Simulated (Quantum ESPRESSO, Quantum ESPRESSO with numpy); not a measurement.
## AlP: strain of the first free axis against imposed strain, fitted and tested on a withheld row

The database entry behind the starting cell differs from later determinations by our own check (0.1 to 0.3 % short, probably kX units), so it need not match the best structure at ambient conditions.

System: AlP, 1 Al and 1 P in the cell. From the study “AlP under biaxial strain, [001] free”.

Method: DFT PBE, scalar-relativistic, plane waves, PseudoDojo norm-conserving pseudopotentials, table sr-pbe-0.4.1-standard (Quantum ESPRESSO 7.5). Settings shared by all rows: cutoff 44 Ry, 8×8×8 k-mesh. Under compression the gap changes by -87 meV for each per cent of compression (line through 5 points, worst residual 1 meV). Under tension the gap changes by -103 meV for each per cent of tension (line through 5 points, worst residual 2 meV). The strain splits the valence top: the next level lies 96 meV below it at -1 % and 89 meV below it at +1 %. Without spin–orbit coupling, spacings that are not well above its splitting, and the hole masses, are not those of the real crystal. Semilocal functionals usually give gaps that are too small, and light masses that are too light along with them.

In-plane strain imposed, axis [001] free.

Computed values, one withheld:

```
imposed strain  strain of the first free axis
         -0.02                        0.01901
        -0.015                        0.01436
         -0.01                        0.00971
        -0.005                        0.00486
             0                        0.00000
         0.005                       -0.00486
          0.01                       -0.00971
         0.015                       -0.01475
          0.02                              ?
```

What strain of the first free axis should the row at imposed strain = 0.02 hold? Fit a suitable law to the other rows.

**Law.** Within linear elasticity a free axis answers in proportion to the imposed strain x; a constant takes up the residual stress of the start and a quadratic term the anharmonic part. In symbols, η = c0 + c1 x + c2 x².

**Fit.** Least squares on 8 rows gives c0 = 4.5714e-5, c1 = -0.970071 and c2 = -1.04286.

```
imposed strain  computed        fit  computed − fit
         -0.02   0.01901   0.019030       -0.000020
        -0.015   0.01436   0.014362       -0.000002
         -0.01   0.00971   0.009642        0.000068
        -0.005   0.00486   0.004870       -0.000010
             0   0.00000   0.000046       -0.000046
         0.005  -0.00486  -0.004831       -0.000029
          0.01  -0.00971  -0.009759        0.000049
         0.015  -0.01475  -0.014740       -0.000010
```

The ratio is c1 = -0.97, which is −2C12/C11.

**Prediction.** At imposed strain = 0.02 the law predicts -0.019773. The computed value is -0.01974, 0.000033 above the prediction (0.2 % of it). The row lies beyond the fitted rows, so this is an extrapolation. The miss is about equal to the rms residual of the fit, 0.000036.

Measured cost of this study's runs, whether or not they are used above (Quantum ESPRESSO's pw.x, PBE, AlP, 2 atoms, cutoff 44 Ry), all on 4 MPI ranks of Arm Neoverse V1, shared host:

| run | k-mesh | dense mesh | runs | wall time |
| --- | --- | --- | --- | --- |
| SCF | 6×6×6 | – | 1 | 1.3 s |
| cell relaxation | 8×8×8 | – | 1 | 7.6 s |
| SCF | 8×8×8 | – | 16 | 2 to 3.1 s each |
| states at fixed density | 16×16×16 | 16×16×16 | 1 | 7.8 s |
| bands at fixed density | – | – | 26 | 1.6 to 10 s each |
| states at fixed density | 12×12×12 | 12×12×12 | 8 | 7.9 to 8.4 s each |

Each time is that of one step. Some steps read the files of earlier runs, which need not all be listed here.

[Launcher and loader lines and one remark on files are left out of these logs.]

[Logs are printed without paths, hosts, clocks, repeated set-up lines and the standing remarks that a program may print on its own settings, such as how far it seeks lower states.]

[Hosts, paths, dates, database ids (printed as entryN), source tags and the programs' standing remarks are cut or masked in the printed files.]
